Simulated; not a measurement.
# V_Al-V_N in AlN (F-43m), charge +1, part 2 of 2

One charge state (+1) of a complex in AlN (F-43m), run in a cell of 54 host atoms with 1 Al and 1 N taken out.

Plane-wave PAW DFT, r2SCAN; relaxation and single points of a defect supercell at fixed charge in a uniform background.

So far: The structure; Relaxation, r2SCAN.

## (3) Single point

Level of this step: plane-wave PAW DFT, r2SCAN; single point of a charged defect supercell on the structure relaxed with r2SCAN; PAW set soft_1.

The relaxed structure is kept and the sampling changed to a 2×2×2 shifted mesh. This run also reports how far each state near the gap is spread, and the spin density at the nuclei.

The sampling is now a 2×2×2 shifted mesh.

The input, qp1_M1.point/input.yaml:

```yaml
crystal:
  checkpoint: "../qp1_M1.relax.run"
  host: checkpoint
total_charge: 1
basis:
  ecutwfc: 500
  xc_grid: 2
hamiltonian:
  xc: r2scan
  pseudopotentials: { kind: paw, paw: { folder: soft_1 } }
kpoints:
  mp_grid: { grid: [2, 2, 2], shift: [0.5, 0.5, 0.5] }
magnetization:
  spin_polarized: true
  initial_magnetization: 1
  spin_locking: { lock_magnetization: hard }
scf:
  occupations: { method: fermi_dirac, width: 0.01 }
  max_iter: 80
output:
  forces: true
  eigenvalues: true
  charged_corrections:
    epsilon: 4.64
    static_epsilon: 8.51
    defect_position: [0.375, 0.541667, 0.708333]
  eigenstates: { localisation: true }
  populations: true
  efg: {}
  band_densities: [{ bands: [v1, v1] }, { bands: [c1, c1] }]
  write_density: true
  write_potential: true
  volumetric_format: npy
  elf: true
checkpoint:
  read: "../qp1_M1.relax.run"
  write: "../qp1_M1.point.run"
  compress: false
  write_wavefunctions: false
  write_every: 100000
```

The run is started by

```bash
$ dft run input.yaml --threads 4 --pin off --max-ram 7536MiB --backend cpu --events-out ev --progress --plain --runs-dir out
```

Numbers of over 12 decimals in the logs are rounded to 6 here.

The program printed:

```text
[...]
crystal.checkpoint: the structure is that of <dir>, a `relax` run, at its step 6: its result, under r2scan at a charge of 1 e; 52 atoms read, 0 with a starting moment; crystal.structure_sha256 for this input is
[...]
Crystal: 52 atoms, lattice volume = 563.102 Å³
Basis set: ecut = 500 eV, 14331 PW (Γ), exchange–correlation on 144×144×144 points (8 copies of the dense FFT grid, shifted against one another)
Bands: 156, of which v1, the nominal top of the filled ones, is band 104 counted from 1 (103 counted from 0)
Symmetry: 1 space group operations
[...]
k-points: 4 of 8 (time reversal used)
[...]
Stability of the state it starts from, as read at its close in the collinear treatment: not read, because the mixer in use, unlike msr1, does not test its closes by its own steps (another_mixer); its run was given moments
Starting moments: Σ|m| = 1 μB on 52 of 52 sites; this step starts from the density that it was given
[...]
SCF iter  13: F=-24139.109619 eV  HF=-24139.109619 eV  |F-HF|=6.70e-9  |Δ(HF+E_count)|=   1.17e-8  Δρ=1.39e-6 (↑9.60e-7 ↓1.39e-6)  dr2=2.90e-8  dr2_τ=2.01e-10  dr2_m=9.90e-10  M=1.000 μB ∫|m|=2.854 μB  ethr=4.19e-11  ⟨swp⟩=7.5  Hψ=6476  notcnv=0
SCF 1 converged in 13 iterations: F = -24139.109619 eV  dr2 = 2.90e-8
[...]
this state was not tested for a lower state beside it, because the mixer in use, unlike msr1, does not test its closes by its own steps (another_mixer; see scf.mixing.algorithm and scf.lower_state_search)
SCF converged after 13 iterations
Magnetization: 1.0000 μB (104.0000 up, 103.0000 down)
Absolute magnetization: 2.8604 μB (∫|ρ↑−ρ↓|, with the PAW one-centre terms)
[...]
Per-site moments (μB) at R_I (Å): [(3.329233264146266e-5, 0.779295), (7.101005760523361e-5, 0.776110), (3.0002520373111367e-5, 0.778857), [... 49 left out ...]
Free energy (F): -24139.109619 eV
[...]
Internal energy: -24139.109618 eV  (E = F + TS)
E sigma→0 (E₀):  -24139.109618 eV
Entropy (-TS):   -0.000001 eV (-0.000 meV/atom)
Fermi energy:    7.647061 (↑ 7.491989, ↓ 7.647061) eV
[...]
--- Forces (eV/Å), atoms counted from 1 ---
  atom   1  Al     0.00073940     0.05356788     0.03944252
  atom   2  N     -0.02618645    -0.04005106    -0.02100647
  [... 5 atoms left out ...]
  atom   8  N     -0.07367478    -0.01374621     0.00572234
  [... 3 atoms left out ...]
  atom  12  N     -0.00274019    -0.00563146    -0.02560571
  atom  13  Al     0.11004250    -0.15617593     0.01062590
  [... 3 atoms left out ...]
  atom  17  Al     0.09998581     0.04928490     0.09121578
  atom  18  N     -0.10005426     0.01500355     0.05696733
  [... 6 atoms left out ...]
  atom  25  Al     0.17369585     0.14320350    -0.09905544
  [... 3 atoms left out ...]
  atom  29  Al    -0.09277527    -0.09519894    -0.08994947
  [... 3 atoms left out ...]
  atom  33  N      0.06089725     0.01355536    -0.09926659
  atom  34  N     -0.10011342    -0.13388115    -0.10252468
  [... 10 atoms left out ...]
  atom  45  Al    -0.09488654     0.13987527     0.17091575
  [... 7 atoms left out ...]
  max |Σ_I F_I| component: 1.88e-2 eV/Å
--- PAW observables at the nuclei: V_zz in 10²¹ V/m², potentials from the cell's mean, atoms counted from 1 ---
  [... 14 lines on atoms farther from the defect left out ...]
  atom   8  N  V_zz =    +1.169214   η = 0.3349   by run symmetry: allowed
            electrostatic potential = -515.712917 V   contact ρ = 1411.176486 e/Å³   contact ρ_s (e/Å³): all electrons -0.095035, valence -0.114747
  [... 6 lines on atoms farther from the defect left out ...]
  atom  12  N  V_zz =    +1.153425   η = 0.3081   by run symmetry: allowed
[...]
atom  13  Al V_zz =    -1.155908   η = 0.2925   by run symmetry: allowed
[...]
atom  17  Al V_zz =    -1.143065   η = 0.3127   by run symmetry: allowed
[...]
atom  18  N  V_zz =    +6.093133   η = 0.0229   by run symmetry: allowed
[...]
atom  25  Al V_zz =    +7.033830   η = 0.0607   by run symmetry: allowed
[...]
atom  29  Al V_zz =    +7.175718   η = 0.0268   by run symmetry: allowed
[...]
atom  33  N  V_zz =    +6.076803   η = 0.0226   by run symmetry: allowed
[...]
atom  34  N  V_zz =    +7.271074   η = 0.0255   by run symmetry: allowed
[...]
atom  45  Al V_zz =    +7.045441   η = 0.0605   by run symmetry: allowed
[...]
--- Charged-cell corrections in eV (Makov–Payne, q = +1.000 e, ε = 4.640 of the electrons, 8.510 with the ions) ---
[...]
E_corr1          = +0.542727  (monopole, q²α_M/2εL)
  F Makov-Payne    = n/a  (the rows are of the electrons' constant alone; dft place-levels tells what screens the charge)
[...]
--- Band table (eV; the first three rows and the last of 8) ---
[...]
[... further k-points left out ...]
--- Löwdin populations: 52 sites ---
  site symbol       q [e]    m [muB]
     0     Al      1.8713     0.0002
     1      N      6.0408     0.0000
  [... 5 atoms left out ...]
     7      N      6.0345    -0.0190
  [... 3 atoms left out ...]
    11      N      6.0349    -0.0198
    12     Al      1.8749    -0.0151
  [... 3 atoms left out ...]
    16     Al      1.8740    -0.0154
    17      N      5.8644     0.5472
  [... 6 atoms left out ...]
    24     Al      1.9547    -0.1961
  [... 3 atoms left out ...]
    28     Al      1.9494    -0.1875
  [... 3 atoms left out ...]
    32      N      5.8651     0.5457
    33      N      5.8249     0.6417
  [... 10 atoms left out ...]
    44     Al      1.9544    -0.1955
  [... 7 atoms left out ...]
  spilling = 0.008095 (of n_electrons = 207.000000)
--- Band densities, each state counted as filled ---
  window                                       electrons  max residual (eV)  cut levels
  bands: [v1, v1]                    1.000000 + 1.000000             2.4e-4           0
  bands: [c1, c1]                    1.000000 + 1.000000             2.3e-4           0
```

Wall time 2.2 min (4 threads of Arm Neoverse V1, shared host); peak memory 2.8 GiB; 8.2 min of CPU time.

The column dr2 measures how far the density is from self-consistency, as an energy; F and HF (Harris–Foulkes) agree once it is small.

Under r2SCAN at a 2×2×2 shifted mesh the largest force component on this structure is 0.17 eV/Å, so it isn't at rest in these settings.

States next to the filling edge at the first k-point, on the run's own zero (eigenstates.tsv). The participation number counts the atoms that a state is spread over, of 52; bands count from 0.

```tsv
spin	band	energy (eV)	occupation	participation	largest share on	share
down	97	5.888	1.00	29.4	N34	0.09
down	98	5.992	1.00	21.8	N48	0.08
down	99	6.086	1.00	27.4	N42	0.06
down	100	6.135	1.00	20.6	N34	0.10
down	101	6.591	1.00	7.8	N33	0.21
down	102	6.947	1.00	11.5	Al25	0.15
down	103	8.020	0.00	3.3	N34	0.53
down	104	8.105	0.00	3.7	N18	0.36
down	105	10.860	0.00	13.4	Al29	0.18
down	106	11.193	0.00	14.2	Al25	0.15
down	107	11.346	0.00	42.7	Al11	0.04
up	98	5.843	1.00	32.7	N42	0.05
up	99	5.873	1.00	25.7	N34	0.08
up	100	6.047	1.00	25.7	N36	0.07
up	101	6.065	1.00	27.0	N42	0.06
up	102	6.182	1.00	7.7	N34	0.28
up	103	6.512	1.00	5.3	N33	0.29
up	104	8.457	0.00	8.0	Al25	0.20
up	105	11.195	0.00	23.3	Al29	0.11
up	106	11.333	0.00	43.1	Al11	0.04
up	107	11.403	0.00	38.9	Al25	0.06
up	108	11.645	0.00	40.5	Al29	0.07
```

Under r2SCAN at the first k-point of a 2×2×2 shifted mesh, the highest filled state is spin down, spread over 12 of 52 atoms, and the lowest empty one, 1.07 eV above it, is spin down, spread over 3 of 52 atoms.

Löwdin populations of the atoms near the centre, and their excess over far atoms of the same element, which can also hold differences between inequivalent host sites (the log counts sites from 0):

```tsv
atom	distance from the centre (Å)	electrons	excess
Al25	2.52	1.955	0.082
Al29	2.53	1.949	0.077
Al45	2.53	1.954	0.082
N18	2.55	5.864	-0.174
N33	2.56	5.865	-0.173
N34	2.60	5.825	-0.213
N12	3.22	6.035	-0.003
N8	3.22	6.034	-0.004
```

The largest moments in the atoms' spheres: N34 0.43, N18 0.37, N33 0.36, N31 0.06, N52 0.06, N48 0.05 μB.

Spin density in the bc plane at fractional x = 0.375, through the centre, with atoms of Al and N within 0.45 Å of it.

Values in e/Å³, 13 rows by 16 columns, each cell a mean:
```
 0.00  0.00  0.00  0.00 -0.02 -0.03 -0.02  0.00  0.00  0.00  0.00  0.00  0.00  0.00  0.00  0.00
 0.00  0.00  0.00 -0.01 -0.03 -0.07 -0.06 -0.02  0.00  0.00  0.00  0.00  0.03  0.02  0.00  0.00
 0.00  0.00 -0.01  0.00 -0.03 -0.07 -0.07 -0.04 -0.01  0.00  0.03  0.16  0.17  0.06  0.01 -0.01
 0.00  0.01 -0.01  0.00 -0.01 -0.06 -0.07 -0.04 -0.02 -0.01  0.01  0.09  0.27  0.06  0.00  0.00
 0.00  0.00  0.00  0.00  0.00 -0.01 -0.03 -0.03 -0.01 -0.01  0.00  0.00  0.03  0.02  0.00  0.00
 0.00  0.00  0.00  0.00  0.00  0.00  0.00  0.00  0.00  0.00  0.01  0.02  0.01  0.00  0.00  0.00
 0.00  0.00  0.00  0.00  0.00  0.00 -0.01 -0.01  0.00  0.00  0.03  0.15  0.17  0.02  0.00  0.00
 0.00  0.00  0.00  0.00  0.00  0.00 -0.01 -0.01  0.00  0.00  0.00  0.07  0.21  0.04  0.00  0.00
 0.00  0.00  0.00  0.00  0.00  0.00  0.00 -0.01  0.00  0.00  0.00  0.00  0.05  0.05  0.00  0.00
 0.00  0.00  0.00  0.00  0.00  0.00  0.00  0.00  0.00  0.00  0.00  0.00  0.01  0.02  0.01  0.00
 0.00  0.00  0.00  0.00  0.00  0.00 -0.01  0.00  0.00  0.00  0.00  0.02  0.02  0.00  0.00 -0.01
 0.00  0.00 -0.01  0.00  0.00  0.00 -0.01 -0.01  0.00  0.00  0.00  0.01  0.03  0.01  0.00  0.00
 0.00  0.00 -0.01  0.00  0.00  0.00  0.00 -0.01  0.00  0.00  0.00  0.01  0.03  0.01  0.00  0.00
```
Columns run along b (9.3 Å), rows up along c (9.3 Å). Atoms in or near the plane, at fractional coordinates: Al at (0.00, 0.00), N at (0.08, 0.08), Al at (0.00, 0.34), N at (0.08, 0.42), Al at (0.00, 0.66), N at (0.08, 0.75), Al at (0.33, 0.02), N at (0.42, 0.08), Al at (0.33, 0.33), N at (0.42, 0.42), Al at (0.33, 0.66), Al at (0.67, 0.00), N at (0.75, 0.08), Al at (0.67, 0.33) and more.

Valence density in the bc plane at fractional x = 0.375, through the centre, with atoms of Al and N within 0.45 Å of it. It is the smooth field of the valence electrons, not physical close to the nuclei.

Values in e/Å³, 13 rows by 16 columns, each cell a mean:
```
0.1 0.2 0.2 0.2 0.2 0.1 0.2 0.2 0.2 0.2 0.1 0.2 0.2 0.2 0.2 0.1
0.6 0.6 0.2 0.1 0.1 0.1 0.1 0.1 0.1 0.1 0.3 0.8 0.6 0.2 0.1 0.2
1.1 2.4 1.2 0.3 0.1 0.1 0.1 0.1 0.0 0.0 0.2 1.1 2.3 1.1 0.2 0.3
0.6 1.8 1.9 0.7 0.2 0.1 0.1 0.1 0.0 0.0 0.0 0.3 1.1 1.3 0.5 0.2
0.1 0.3 0.5 0.4 0.1 0.1 0.1 0.1 0.0 0.0 0.0 0.0 0.1 0.3 0.3 0.1
0.4 0.3 0.2 0.1 0.2 0.4 0.4 0.2 0.1 0.0 0.1 0.1 0.1 0.1 0.1 0.2
1.1 1.7 0.7 0.2 0.2 0.8 1.7 1.1 0.3 0.1 0.2 0.6 0.7 0.2 0.1 0.3
0.9 2.5 2.0 0.6 0.2 0.5 2.0 2.5 0.9 0.2 0.3 1.2 2.4 1.3 0.3 0.2
0.2 0.6 0.8 0.5 0.2 0.1 0.4 0.8 0.6 0.2 0.1 0.4 1.1 1.1 0.5 0.1
0.2 0.2 0.2 0.2 0.2 0.2 0.2 0.2 0.1 0.2 0.2 0.2 0.2 0.2 0.2 0.2
0.8 1.0 0.4 0.1 0.2 0.6 1.1 0.6 0.1 0.1 0.4 1.1 0.8 0.2 0.1 0.2
1.1 2.7 1.7 0.4 0.2 0.7 2.3 2.3 0.7 0.2 0.4 1.7 2.7 1.1 0.3 0.2
0.4 1.2 1.4 0.6 0.2 0.2 0.9 1.5 0.9 0.3 0.1 0.6 1.4 1.1 0.4 0.1
```
Columns run along b (9.3 Å), rows up along c (9.3 Å). Atoms in or near the plane, at fractional coordinates: Al at (0.00, 0.00), N at (0.08, 0.08), Al at (0.00, 0.34), N at (0.08, 0.42), Al at (0.00, 0.66), N at (0.08, 0.75), Al at (0.33, 0.02), N at (0.42, 0.08), Al at (0.33, 0.33), N at (0.42, 0.42), Al at (0.33, 0.66), Al at (0.67, 0.00), N at (0.75, 0.08), Al at (0.67, 0.33) and more.

ELF in the bc plane at fractional x = 0.375, through the centre, with atoms of Al and N within 0.45 Å of it. It is the smooth field of the valence electrons, not physical close to the nuclei.

Ten even steps from '_' (0.01) to '@' (0.90), each cell a mean:
```
__..==****##**::____==######**::______::++****++..__
--::::..::--====------====--::....--==--::..::......
%%@@##==..__::++##%%##++::..__..==%%@@@@**--..__::**
@@@@@@%%++::..==##@@@@##==..____==%%@@@@@@##--..::**
%%%%##%%%%**--==##@@@@@@**::____--##@@%%%%@@##--::++
%%%%****@@%%**++##@@@@@@##--____..++##%%##@@@@##::==
**@@%%%%@@@@**::==%%@@%%##==..____::++##%%@@@@%%--..
..**%%@@@@@@++____--**##++--..______..==**%%@@%%::__
__..==**##**--______::==--..____________::==++++..__
::::::::::::......--====::______......______......::
%%%%##==..__..--##%%%%##++..____--======::______::**
@@@@@@%%++....==%%@@@@@@##==....==######**==..__--##
@@%%##%%%%++..==##@@%%##%%##==..++%%%%%%%%%%++::::##
@@%%**##@@%%==::##@@##++%%@@##::--%%@@%%##@@@@++..++
##@@%%%%@@@@**..--%%@@%%%%@@@@--__++@@@@##@@@@%%::..
..**@@@@@@@@**____--%%@@%%@@@@==__..++@@@@@@@@%%::__
__..==******==______::++******::______==######**::__
::::::::::::....::::::::::::::....::::::::------....
%%%%##==..__..--##%%%%**::____..++%%%%##==..____..++
%%@@@@%%++....==%%@@@@@@##--....**%%@@@@%%++::__::**
%%%%%%%%%%++..==%%@@%%%%%%##--..++%%%%##%%%%**::::**
@@%%**##@@%%--::##@@##++%%@@##::==%%@@****@@@@++..++
##@@%%%%@@@@++__::%%@@%%%%@@@@--__++@@@@%%@@@@%%::..
::##@@%%@@@@**____--%%@@@@@@@@==____++%%@@@@@@%%::__
```
Columns run along b (9.3 Å), rows up along c (9.3 Å). Atoms in or near the plane, at fractional coordinates: Al at (0.00, 0.00), N at (0.08, 0.08), Al at (0.00, 0.34), N at (0.08, 0.42), Al at (0.00, 0.66), N at (0.08, 0.75), Al at (0.33, 0.02), N at (0.42, 0.08), Al at (0.33, 0.33), N at (0.42, 0.42), Al at (0.33, 0.66), Al at (0.67, 0.00), N at (0.75, 0.08), Al at (0.67, 0.33) and more.

From the caveats of place-levels on the r2SCAN run of this state at a 2×2×2 shifted mesh, each cut to its opening words:

- charge +1 (1 μB): the far atoms show a dipole or second moment of the defect's charge, for which the correction takes or leaves out 0.448 eV: further moments aren't read, and [...]
- charge +1 (1 μB): flagged: stability check not made

## (4) Summary of results

```yaml
charge: +1
total_moment: 1.00 μB, locked in the input
energy_gained_in_the_first_finished_relaxation_of_this_state_as_set_up: 2.90 eV, from the randomly displaced start
largest_displacement_from_the_ideal_sites: 0.23 Å
atoms_nearest_to_the_centre: Al 2.52, Al 2.53, Al 2.53, N 2.55, N 2.56, N 2.60 Å
correction_by_place_levels_image_charge_and_alignment_r2scan: -0.24 eV
highest_filled_state_at_the_first_k_point: spin down, spread over 12 of 52 atoms
lowest_empty_state_at_the_first_k_point: 1.07 eV above it, spin down, spread over 3 of 52 atoms
largest_moment_in_an_atom_s_sphere: 0.43 μB on N34
```

What this shows: At charge +1 the cell relaxes by 2.90 eV from its start (a figure that depends in part on that start) in its first finished relaxation; after the last one (r2SCAN) atoms stand up to 0.23 Å from the ideal sites; at the first k-point the highest filled state is spread over 12 of 52 atoms and the lowest empty one lies 1.07 eV above it. place-levels (r2SCAN) holds charge +1 at 1 μB, and puts (+2/+1) at 0.70 eV and (+1/0) at 1.40 eV above the valence top, with a gap of 3.92 eV. The energy fell by 2.904 eV from the randomly displaced start; against the sites as typed, N34 ends farthest off, by 0.23 Å, once the mean shift is taken out. Against a neutral run at the same places, place-levels reads the difference in charge as narrow (1.12 Å where it is widest against the cell, wide from 1.31 Å); the carrier so read can be that of either run. What this leaves open: r2SCAN makes the gap too small and tends to spread out bound carriers; force components of up to 0.17 eV/Å remain in a run at the final settings.

[Logs are printed without paths, hosts, clocks, repeated set-up lines and the standing remarks that a program may print on its own settings, such as how far it seeks lower states.]

[Hosts, paths, dates, database ids (printed as entryN), source tags and the programs' standing remarks are cut or masked in the printed files.]

[A defect's name tells the site on which it was built; relaxed atoms can leave that site.]

[For some hosts the program warned that the k-mesh of the response run may be too coarse for force constants and the static dielectric constant; such warnings are not shown here.]
